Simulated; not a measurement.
Records of electronic-structure calculations.

**Relaxing VOF3 (P2_1/c) (120 atoms)**

The cell holds 120 atoms: 24 V, 24 O and 72 F. Its edges and angles: a = 11.138 Å, b = 15.021 Å, c = 9.341 Å, α = 90.0°, β = 91.3°, γ = 90.0°. It derives from VOF3 (P2_1/c), repeated 2×3×1. VOF3, space group P2_1/c, structure from the Crystallography Open Database, 2 x 3 x 1 conventional cells; every coordinate displaced by a Gaussian of 0.02 A; then relaxed.

* method: Kohn-Sham DFT, PBEsol, PAW (set soft_2), plane waves
* program: unnamed code
* settings of one run: cutoff 420 eV, 1×1×1 k-mesh, fixed occupations
* cost: 4 runs, 3.7 min in all on 4 threads of Arm Neoverse V2, shared host (the runs of this entry)
* notes: One k-point samples the zone, so gaps and level spacings can miss the band edges.
* energy change in the relaxation: -15.33 meV/atom
* r.m.s. displacement: 0.072 Å
* largest displacement: 0.131 Å
* free energy per atom: -1169.9639 eV/atom
* density: 3.161 g/cm³
* pressure: 1.303 GPa
* r.m.s. force component: 0.00526 eV/Å
* spacing of highest filled and lowest empty level: 3.44 eV
* wall time of the 4 DFT runs: 3.7 min

Relaxation lowers the energy by 15.3 meV/atom and moves atoms by 0.072 Å r.m.s.; the r.m.s. force component goes from 0.72 to 0.0053 eV/Å, the pressure goes from 2.1 to 1.3 GPa, and the gap from 3.01 to 3.44 eV. By the final cutoffs no bond was broken or made. From the first step to the last the energy fell by 1.839 eV, and the largest move was 0.13 Å (F59).

[Hosts, paths, dates, database ids (printed as entryN), source tags and the programs' standing remarks are cut or masked in the printed files.]
